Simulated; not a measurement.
The crystal is CsSnBr3 (Pm-3m).

The structure is cubic, space group Pm-3m (No. 221). Conventional cell: a = 5.839 Å, b = 5.839 Å, c = 5.839 Å, α = 90.00°, β = 90.00°, γ = 90.00°. Nearest to Cs lie 12 Br at 4.13 Å. Nearest to Sn lie 6 Br at 2.92 Å. Nearest to Br lie 2 Sn at 2.92 Å and 4 Cs at 4.13 Å. Farther neighbours and most contacts between anions are not listed.

```cif
data_structure
_symmetry_space_group_name_H-M 'P 1'
_symmetry_Int_Tables_number 1
_cell_length_a 5.8390
_cell_length_b 5.8390
_cell_length_c 5.8390
_cell_angle_alpha 90.000
_cell_angle_beta 90.000
_cell_angle_gamma 90.000
_cell_volume 199.07
loop_
_atom_site_label
_atom_site_type_symbol
_atom_site_fract_x
_atom_site_fract_y
_atom_site_fract_z
_atom_site_occupancy
Cs1 Cs 0.00000 0.00000 0.00000 1
Sn2 Sn 0.50000 0.50000 0.50000 1
Br3 Br 0.50000 0.00000 0.50000 1
Br4 Br 0.50000 0.50000 0.00000 1
Br5 Br 0.00000 0.50000 0.50000 1
```

The cell and positions are those that the Materials Project relaxed with its own functionals (PBE, PBE+U or r2SCAN), kept fixed. Spin-orbit coupling is left out unless a run names it. PAW set soft_2, made with PBE.

Gaps computed with an electronic-structure code without a self-energy: PBEsol 0.42 eV, PBE 0.50 eV, PBE0 1.52 eV and DDH-PBE0 1.08 eV.

What gap should G0W0 on PBE give (4×4×4 mesh, 1091 empty bands, screening to 180 eV, default PAW files)?

About 1.14 eV: on its mesh the run moves the gap from 0.50 eV by +0.64 eV. Among the scalar-relativistic levels given, DDH-PBE0 is nearest (−0.06 eV). Bands and cutoff are finite, so the gap is not at the basis limit. The miss can reach some tenths of an eV and take either sign; the mesh is an error of its own. The 4×4×4 mesh is coarse for this cell (its supercell is 23 Å along the shortest edge). The RPA ε∞ on it, from the PBE start, is 23.59; such meshes misread the long-range screening, most where the gap is narrow. This is the ideal cubic cell; many perovskites, halides above all, are cubic only on average, and local tilts or off-centring can widen the gap. The many-body steps are scalar-relativistic: spin-orbit coupling is not in them.

Wall times in the study that this comes from, which may hold more runs than are used here (CsSnBr3, 5 atoms, k-mesh 4×4×4, cutoff 420 eV), all on 1 × NVIDIA H100 80GB HBM3 (shared by up to 6 runs) with 3 threads of AMD EPYC 7R13 (Zen 3), shared host:

| run | level | empty bands | screening cutoff | frequencies | wall time |
| --- | --- | --- | --- | --- | --- |
| SCF and bands | PBE | – | – | – | 3.7 s |
| G0W0 | PBE | 1091 | 180 eV | contour deformation | 34 s |
| SCF and bands | PBE0 | – | – | – | 28 s |
| SCF and bands | PBEsol | – | – | – | 9.9 s |
| SCF and bands | dielectric-dependent PBE0 | – | – | – | 38 s |

[Paths, hosts, dates, memory and timing lines, banners, echoed tables and standing remarks are left out of the program output.]

[Logs are printed without paths, hosts, clocks, repeated set-up lines and the standing remarks that a program may print on its own settings, such as how far it seeks lower states.]

[Runs of the session that timed out or met a known fault of the program may be left out.]

[Cells called generated may have been cut or substituted from an entry of the Crystallography Open Database or the Materials Project.]

[Hosts, paths, dates, database ids (printed as entryN), source tags and the programs' standing remarks are cut or masked in the printed files.]
